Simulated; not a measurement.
## Magnetic state of hypothetical GdFeN2 from several starts

A self-consistent run ends on one state, which hangs on the start. Several orders of hypothetical GdFeN2 are therefore started and their energies compared.

Method: LDA with U = 4.5 eV on Fe d and U = 6 eV on Gd f; plane-wave spin-polarised DFT, collinear, default PAW files, relaxation of atoms and cell.

### Step 1. Set-up

Symmetry: Amm2, No. 38, orthorhombic system. The conventional cell has a = 3.650 Å, b = 4.545 Å, c = 5.981 Å, α = 90.00°, β = 90.00°, γ = 90.00°. Gd has 8 N at 2.62 to 2.71 Å nearest. Nearest to Fe lie 4 N at 1.94 to 1.98 Å. Nearest to N lie 1 N at 1.41 Å and 2 Fe at 1.94 to 1.98 Å and 4 Gd at 2.62 to 2.71 Å. invented: TbFeC2 (Amm2) with Gd for Tb, N for C. Farther neighbours and most contacts between anions are not listed.

### Step 2. Coarse relaxation

Lattice and positions are set free, within the symmetry that the program keeps.

Contents of input.yaml:

```yaml
crystal:
  lattice:
    - [3.649553, 0.0, 0.0]
    - [0.0, 2.272325, 2.990709]
    - [0.0, -2.272325, 2.990709]
  atoms:
    - { symbol: Gd, position: [0.0, 0.99161469, 0.99161469], spin: 7.0 }
    - { symbol: Fe, position: [0.5, 0.39157178, 0.39157178], spin: 4.0 }
    - { symbol: "N", position: [0.5, 0.54588072, 0.85593272] }
    - { symbol: "N", position: [0.5, 0.85593272, 0.54588072] }
magnetization:
  spin_polarized: true
kpoints:
  mp_grid: { grid: [6, 6, 6] }
hamiltonian:
  xc: lda
  hubbard:
    sites:
      - { species: Fe, l: d, u_eff: 4.5 }
      - { species: Gd, l: f, u_eff: 6.0 }
scf:
  occupations: { method: fermi_dirac, width: 0.02 }
  lower_state_search: "off"
relax:
  adjacent_minimum: "off"
  f_tol: 0.05
  max_steps: 40
  cell: { stress_tol: 0.5 }
```

Run with:

```console
dft run input.yaml --threads 2 --pin off --max-ram 5120MiB --backend cpu --events-out ev --progress --plain --runs-dir out
```

Numbers of over 12 decimals in the logs are rounded to 6 here.

The program printed:

```text
Gd: projections on atomic orbitals take those of the free atom [Kr 4d10] 4f7 5s2 5p6 5d1 6s2, of charge +0.00 (hamiltonian.pseudopotentials.projection_atoms); the dataset's partial waves leave at most 2.5e-4 of an orbital's norm unspanned inside its sphere
Fe: projections on atomic orbitals take those of the free atom [Ne] 3s2 3p6 3d6 4s2, of charge +0.00 (hamiltonian.pseudopotentials.projection_atoms); the dataset's partial waves leave at most 1.1e-6 of an orbital's norm unspanned inside its sphere
N: projections on atomic orbitals take those of the free atom [He] 2s2 2p3, of charge +0.00 (hamiltonian.pseudopotentials.projection_atoms); the dataset's partial waves leave at most 9.3e-9 of an orbital's norm unspanned inside its sphere
Engine: dft, aarch64-unknown-linux-gnu
Pseudopotentials: kind: paw
Pseudopotential: Gd, paw, valence charge 18, recommended cutoff 420 eV (normal), Gd.paw
Pseudopotential: Fe, paw, valence charge 16, recommended cutoff 420 eV (normal), Fe.paw
Pseudopotential: N, paw, valence charge 5, recommended cutoff 420 eV (normal), N.paw
Functional definition: SPW92
  exchange = slater_x
  correlation = pw_c
Crystal: 4 atoms, lattice volume = 49.604 Å³
Basis set: ecut = 420 eV, 975 PW (Γ)
Bands: 33, of which v1, the nominal top of the filled ones, is band 22 counted from 1 (21 counted from 0)
Symmetry: 4 space group operations
Space group: Amm2 (ITA 38), of the structure as read, at distance tolerance 3.7e-5 Å
Magnetic group: BNS 38.187 (UNI 285), of the structure as read, at distance tolerance 3.7e-5 Å
k-points: 52 of 216 (time reversal used)
Non-local potential: Gd, projectors of the file, l = 0: 3, l = 1: 2, l = 2: 2, l = 3: 3
Non-local potential: Fe, projectors of the file, l = 0: 3, l = 1: 2, l = 2: 3, l = 3: 1
Non-local potential: N, projectors of the file, l = 0: 2, l = 1: 2, l = 2: 1
PAW form: soft (Blöchl's): semilocal exchange-correlation on the pseudo side does not see the compensation charge
PAW frozen core: Gd, regenerated for the run's functional, and the local potential with it (the file was generated under x = pbe(κ = 0.804, μ = 0.219515), c = pbe(β = 0.066725))
PAW frozen core: Fe, regenerated for the run's functional, and the local potential with it (the file was generated under x = pbe(κ = 0.804, μ = 0.219515), c = pbe(β = 0.066725))
PAW frozen core: N, regenerated for the run's functional, and the local potential with it (the file was generated under x = pbe(κ = 0.804, μ = 0.219515), c = pbe(β = 0.066725))
PAW one-centre angular grid: Gd, 590 points (default); XC on 64 Gauss nodes
PAW one-centre angular grid: Fe, 590 points (default); XC on 64 Gauss nodes
PAW one-centre angular grid: N, 110 points (default); XC on 64 Gauss nodes
Initial density: superposition of atomic densities (chi_scale 0.1, normalization cell, long waves kept (reshape's long-wave potential 0.00 eV rms))
Starting moments: Σ|m| = 11 μB on 2 of 4 sites
Initial wavefunctions: pseudopotential atomic-orbital guess
Functional: x = slater, c = lda
SCF iter   1: F=—  HF=-14289.425747 eV  |F-HF|=—  |Δ(HF+E_count)|=         —  Δρ=2.17e-1 (↑2.12e-1 ↓2.17e-1)  dr2=4.14e0  dr2_m=2.02e1  M=10.649 μB ∫|m|=10.766 μB  β_m=0.30  ethr=3.10e-3  ⟨swp⟩=5.6  Hψ=11950  notcnv=0
preconditioner: auto → Kerker (q_TF=auto, 2.674 Å⁻¹)  [metal: Δε(μ)=0.003 eV  Ē_g=12.374 eV  σ=0.020 eV  W_gap=0.04  n_scr=16 (ndim 8)  ℏωp=30.7 eV  f_vac=0.000  D(μ)=4.84/eV (n_scr^D=64)]
spin=Collinear: Kerker preconditioning applied to the charge; magnetization (m = ρ↑ − ρ↓) channel mixes plain (no charge-response kernel on spin).
SCF iter   2: F=—  HF=-14290.535916 eV  |F-HF|=—  |Δ(HF+E_count)|=    1.11e0  Δρ=1.69e-1 (↑1.50e-1 ↓1.69e-1)  dr2=1.41e0  dr2_m=1.13e1  M=10.511 μB ∫|m|=10.609 μB  β_m=0.30  ethr=3.10e-3  ⟨swp⟩=2.2  Hψ=5174  notcnv=0  defer=256
[...]
relax step   2: F+E_penalty+E_count = -14292.93055486 eV  Δ(F+E_penalty+E_count) = -3.477e-1 eV  max|allowed force component| = 1.398e0 eV/Å  Δτ_max = 0.0848 Å  P = -1.072 GPa  Ω = 46.304 Å³  energy of the carried Pulay correction = +1.166e-2 eV  (12 SCF iters, dr2 threshold 4.00e-7 eV, accepted)
[...]
relax step   4: F+E_penalty+E_count = -14293.17665610 eV  Δ(F+E_penalty+E_count) = -2.320e-2 eV  max|allowed force component| = 3.434e-1 eV/Å  Δτ_max = 0.0183 Å  P = +1.187 GPa  Ω = 45.894 Å³  energy of the carried Pulay correction = +1.316e-2 eV  (8 SCF iters, dr2 threshold 4.00e-7 eV, accepted)
[...]
relax step   6: F+E_penalty+E_count = -14293.18833874 eV  Δ(F+E_penalty+E_count) = -2.927e-3 eV  max|allowed force component| = 3.115e-3 eV/Å  Δτ_max = 0.0124 Å  P = -0.086 GPa  Ω = 45.855 Å³  energy of the carried Pulay correction = +1.331e-2 eV  (7 SCF iters, dr2 threshold 4.00e-7 eV, accepted)
[...]
relax step   8: F+E_penalty+E_count = -14293.18276458 eV  Δ(F+E_penalty+E_count) = -6.473e-4 eV  max|allowed force component| = 1.187e-2 eV/Å  Δτ_max = 0.0035 Å  P = +0.155 GPa  Ω = 45.773 Å³  energy of the carried Pulay correction = +1.626e-4 eV  (7 SCF iters, dr2 threshold 4.00e-7 eV, accepted)
[...]
relax step   9: F+E_penalty+E_count = -14293.18258641 eV  Δ(F+E_penalty+E_count) = +1.782e-4 eV  max|allowed force component| = 1.151e-2 eV/Å  Δτ_max = 0.0000 Å  P = +0.150 GPa  Ω = 45.773 Å³  stress off target by 2.35e-1 GPa  SCF on the basis re-selected at this cell (its energy is not comparable with the rows above)  (5 SCF iters)
basis re-selected at this cell: Δ(F+E_penalty+E_count) = +1.782e-4 eV, ΔP = -0.004 GPa vs the last step (what re-selecting the basis moved, of the pressure what is left beyond the Pulay correction that the steps carried, after the strain that the cell walked since its last selection, with what the two solves' SCF thresholds leave and, on support functions, any second-order correction that the steps lacked; it is no m [...]
SCF converged after 5 iterations
Magnetization: 8.0587 μB (26.0294 up, 17.9706 down)
Absolute magnetization: 8.1806 μB (∫|ρ↑−ρ↓|, with the PAW one-centre terms)
Spin contamination: 0.0280 ħ² per cell (⟨S²⟩ above its minimum at these occupations)
Per-site moments (μB) at R_I (Å): [(6.921606, 1.072617), (0.924483, 0.770943), (-0.012288, 0.600733), (-0.012288, 0.600733)]
Free energy (F): -14293.182586 eV
Harris-Foulkes:  -14293.182586 eV  (|F-HF|=1.02e-9)
Internal energy: -14293.181412 eV  (E = F + TS)
E sigma→0 (E₀):  -14293.181999 eV
Entropy (-TS):   -0.001175 eV (-0.294 meV/atom)
Fermi energy:    17.541676 eV
--- Per-component energies (eV) ---
  E_band       = -142.376962
  E_kinetic    = 1027.564149
  E_local      = -4473.168537  (includes V_loc(G=0)·N_el)
  E_nonlocal   = 611.081735
  E_hartree    = 1865.204948
  E_xc         = -471.178521
  E_vxc        = -561.007912  (∫ρ·V_xc dr)
  E_hubbard    = 3.229354  (on-site DFT+U / exact-exchange correction)
  E_vhub       = -30.196606  (the Hubbard potential's part of the band-sum identity)
  E_paw        = -7787.159113  (= ΣΔE_a)
  E_vpaw       = -447.060587  (= ΣTr[D̂ρ^β])
  E_aug_tail   = 0.001022  (compensation charges beyond the density's cutoff)
  E_ewald      = -5070.597105
  E_core_change = 1.840657  (= ΣΔE_core)
  E_smearing   = -0.001175  (= −TS)
  E_closure    = -0.000000  (closes the sum)
  Σ components = -14293.182586   (vs F -14293.182586, Δ=0.00e0)
--- Forces (eV/Å), atoms counted from 1 ---
  atom   1  Gd     0.00000000    -0.00000000    -0.00291843
  atom   2  Fe    -0.00000000     0.00000000    -0.01151071
  atom   3  N      0.00000000     0.01057130     0.00721654
  atom   4  N      0.00000000    -0.01057130     0.00721654
  max |Σ_I F_I| component: 3.94e-6 eV/Å
--- Stress (GPa, compression-positive) ---
        0.024763       0.000000       0.000000
        0.000000       0.191885      -0.000000
        0.000000      -0.000000       0.234815
  P = ⅓ Tr σ = 0.1505 GPa (1.505 kbar)
Occupation matrices written to <dir>
--- Relaxed structure (7 steps of the walk, 7 accepted, 2 SCFs on fresh bases) ---
  F+E_penalty+E_count = -14293.18258641 eV   max|allowed force component| = 1.151e-2 eV/Å   (the final SCF, on the basis selected at the relaxed cell)
  cell:  # Å, volume = 45.7734 Å³
    - [3.581595, 0.0, 0.0]
    - [0.0, 2.092620, 3.053630]
    - [0.0, -2.092620, 3.053630]
  atoms:
    - { symbol: Gd, position: [0, 0.981933, 0.981933] }
    - { symbol: Fe, position: [0.500000, 0.413129, 0.413129] }
    - { symbol: N, position: [0.500000, 0.520986, 0.868952] }
    - { symbol: N, position: [0.500000, 0.868952, 0.520986] }
```

Wall time 98 s (2 threads of Arm Neoverse V2, shared host); peak memory 0.54 GiB; 3.1 min of CPU time.

Relaxation path:

| step | energy less that of the first step (eV) | largest force component (eV/Å) | pressure (GPa) | volume (Å³) |
| --- | --- | --- | --- | --- |
| 1 | 0.0000 | 2.3597 | -9.80 | 49.60 |
| 2 | -0.3477 | 1.3985 | -1.07 | 46.30 |
| 3 | -0.5706 | 0.9665 | 3.46 | 45.35 |
| 4 | -0.5938 | 0.3434 | 1.19 | 45.89 |
| 5 | -0.6025 | 0.1995 | 0.18 | 45.96 |
| 6 | -0.6055 | 0.0031 | -0.09 | 45.85 |
| 7* | -0.5992 | 0.0078 | -0.28 | 45.85 |
| 8 | -0.5999 | 0.0119 | 0.15 | 45.77 |
| 9* | -0.5997 | 0.0115 | 0.15 | 45.77 |

Relaxation steps marked * repeat the geometry before them on a plane-wave basis chosen anew for their cell, so energy and pressure can jump there.

Forces are held to the 4 operations that the run works with; a distortion that breaks them can't arise in this run.

| conventional cell, symmetrised | before | after | change |
| --- | --- | --- | --- |
| a (Å) | 3.650 | 3.582 | -1.9 % |
| b (Å) | 4.545 | 4.185 | -7.9 % |
| c (Å) | 5.981 | 6.107 | +2.1 % |
| volume (Å³/atom) | 12.40 | 11.44 | -7.7 % |

The atoms that moved most (Å, as changes of fractional coordinates times the final cell):

| atom | dx | dy | dz | length |
| --- | --- | --- | --- | --- |
| Fe2 | 0.000 | 0.000 | 0.132 | 0.132 |
| N3 | 0.000 | -0.079 | -0.036 | 0.087 |
| N4 | 0.000 | 0.079 | -0.036 | 0.087 |
| Gd1 | 0.000 | 0.000 | -0.059 | 0.059 |

The relaxed structure:

```xyz
4
Lattice="3.5816 0.0000 0.0000 0.0000 2.0926 3.0536 0.0000 -2.0926 3.0536" Properties=species:S:1:pos:R:3 pbc="T T T"
Gd    0.0000    0.0000    5.9969
Fe    1.7908    0.0000    2.5231
N     1.7908   -0.7282    4.2444
N     1.7908    0.7282    4.2444
```

The relaxation ends with a largest force component of 0.012 eV/Å and a pressure of 0.15 GPa.

### Step 3. Relaxation

This relaxation starts from the cell in which the run before ended, with a plane-wave basis chosen for that cell.

input.yaml, the sections that differ from step 2:

```yaml
crystal:
  lattice:
    - [3.58159513, 0.0, 0.0]
    - [0.0, 2.09261961, 3.05362975]
    - [0.0, -2.09261961, 3.05362975]
  atoms:
    - { symbol: Gd, position: [0.0, 0.98193316, 0.98193316], spin: 7.0 }
    - { symbol: Fe, position: [0.5, 0.41312902, 0.41312902], spin: 4.0 }
    - { symbol: "N", position: [0.5, 0.52098577, 0.86895196] }
    - { symbol: "N", position: [0.5, 0.86895196, 0.52098577] }
kpoints:
  mp_grid: { grid: [8, 8, 8] }
relax:
  adjacent_minimum: "off"
  f_tol: 0.01
  max_steps: 60
  cell: {}
# magnetization, hamiltonian, scf: as in step 2
```

The program printed:

```text
[...]
Crystal: 4 atoms, lattice volume = 45.773 Å³
Basis set: ecut = 420 eV, 883 PW (Γ)
Bands: 33, of which v1, the nominal top of the filled ones, is band 22 counted from 1 (21 counted from 0)
Symmetry: 4 space group operations
[...]
k-points: 105 of 512 (time reversal used)
[...]
Starting moments: Σ|m| = 11 μB on 2 of 4 sites
[...]
SCF iter   1: F=—  HF=-14289.029951 eV  |F-HF|=—  |Δ(HF+E_count)|=         —  Δρ=2.35e-1 (↑2.20e-1 ↓2.35e-1)  dr2=2.84e0  dr2_m=2.12e1  M=10.291 μB ∫|m|=10.449 μB  β_m=0.30  ethr=3.10e-3  ⟨swp⟩=5.7  Hψ=24594  notcnv=0
[...]
SCF iter  48: F=-14293.184249 eV  HF=-14293.184249 eV  |F-HF|=3.83e-8  |Δ(HF+E_count)|=   1.28e-7  Δρ=5.82e-6 (↑3.88e-6 ↓5.82e-6)  dr2=4.41e-8  dr2_m=1.25e-9  M=8.051 μB ∫|m|=8.175 μB  ethr=2.27e-10  ⟨swp⟩=4.0  Hψ=27185  notcnv=0
SCF 1 converged in 48 iterations: F = -14293.184249 eV  dr2 = 4.41e-8
[...]
relax step   1: F+E_penalty+E_count = -14293.18424943 eV  Δ(F+E_penalty+E_count) = +0.000e0 eV  max|allowed force component| = 1.417e-2 eV/Å  Δτ_max = 0.0000 Å  P = +0.188 GPa  Ω = 45.773 Å³  (48 SCF iters, dr2 threshold 1.00e-7 eV, accepted)
[...]
relax step   2: F+E_penalty+E_count = -14293.18424677 eV  Δ(F+E_penalty+E_count) = +2.657e-6 eV  max|allowed force component| = 8.026e-3 eV/Å  Δτ_max = 0.0010 Å  P = +0.073 GPa  Ω = 45.791 Å³  energy of the carried Pulay correction = -7.027e-5 eV  (5 SCF iters, dr2 threshold 3.52e-7 eV, accepted)
[...]
relax step   4: F+E_penalty+E_count = -14293.18431527 eV  Δ(F+E_penalty+E_count) = -7.210e-5 eV  max|allowed force component| = 6.622e-3 eV/Å  Δτ_max = 0.0000 Å  P = +0.021 GPa  Ω = 45.796 Å³  stress off target by 6.07e-2 GPa  SCF on the basis re-selected at this cell (its energy is not comparable with the rows above)  (7 SCF iters)
[...]
relax step   6: F+E_penalty+E_count = -14293.18428623 eV  Δ(F+E_penalty+E_count) = -7.698e-5 eV  max|allowed force component| = 1.278e-3 eV/Å  Δτ_max = 0.0005 Å  P = +0.016 GPa  Ω = 45.801 Å³  energy of the carried Pulay correction = -3.937e-5 eV  (6 SCF iters, dr2 threshold 1.58e-8 eV, accepted)
[...]
relax step   7: F+E_penalty+E_count = -14293.18430692 eV  Δ(F+E_penalty+E_count) = -2.068e-5 eV  max|allowed force component| = 1.198e-3 eV/Å  Δτ_max = 0.0000 Å  P = +0.017 GPa  Ω = 45.801 Å³  stress off target by 2.34e-2 GPa  SCF on the basis re-selected at this cell (its energy is not comparable with the rows above)  (6 SCF iters)
[...]
SCF converged after 6 iterations
Magnetization: 8.0519 μB (26.0259 up, 17.9741 down)
Absolute magnetization: 8.1772 μB (∫|ρ↑−ρ↓|, with the PAW one-centre terms)
[...]
Per-site moments (μB) at R_I (Å): [(6.921606, 1.073361), (0.922898, 0.771262), (-0.013998, 0.601101), (-0.013998, 0.601101)]
Free energy (F): -14293.184307 eV
[...]
Internal energy: -14293.183489 eV  (E = F + TS)
E sigma→0 (E₀):  -14293.183898 eV
Entropy (-TS):   -0.000818 eV (-0.204 meV/atom)
Fermi energy:    17.500893 eV
[...]
--- Forces (eV/Å), atoms counted from 1 ---
  atom   1  Gd     0.00000000     0.00000000    -0.00009525
  atom   2  Fe     0.00000000     0.00000000    -0.00119838
  atom   3  N      0.00000000    -0.00077585     0.00064697
  atom   4  N      0.00000000     0.00077585     0.00064697
  max |Σ_I F_I| component: 3.09e-7 eV/Å
--- Stress (GPa, compression-positive) ---
        0.014666       0.000000       0.000000
        0.000000       0.023363       0.000000
        0.000000       0.000000       0.012908
  P = ⅓ Tr σ = 0.0170 GPa (0.170 kbar)
Occupation matrices written to <dir>
--- Relaxed structure (5 steps of the walk, 5 accepted, 2 SCFs on fresh bases) ---
[...]
cell:  # Å, volume = 45.8012 Å³
    - [3.580319, 0.0, 0.0]
    - [0.0, 2.094232, 3.054222]
    - [0.0, -2.094232, 3.054222]
  atoms:
    - { symbol: Gd, position: [0.0, 0.981577, 0.981577] }
    - { symbol: Fe, position: [0.5, 0.413213, 0.413213] }
    - { symbol: N, position: [0.5, 0.521149, 0.869060] }
    - { symbol: N, position: [0.5, 0.869060, 0.521149] }
```

It took 2.2 min on 2 threads; peak memory 0.68 GiB; 4.3 min of CPU time.

Little changed from the start: no atom moved by 0.005 Å and no cell edge by 0.1 %.

(Continued in part 2 of 3.)

[Logs and program files are shortened in this print: banners, set-up blocks, solver, clock and traceback lines can be left out without a mark of their own.]

[Logs are printed without paths, hosts, clocks, repeated set-up lines and the standing remarks that a program may print on its own settings, such as how far it seeks lower states.]

[Hosts, paths, dates, database ids (printed as entryN), source tags and the programs' standing remarks are cut or masked in the printed files.]

[Where a cell is said to come from a database of computed structures, the database is the Materials Project.]
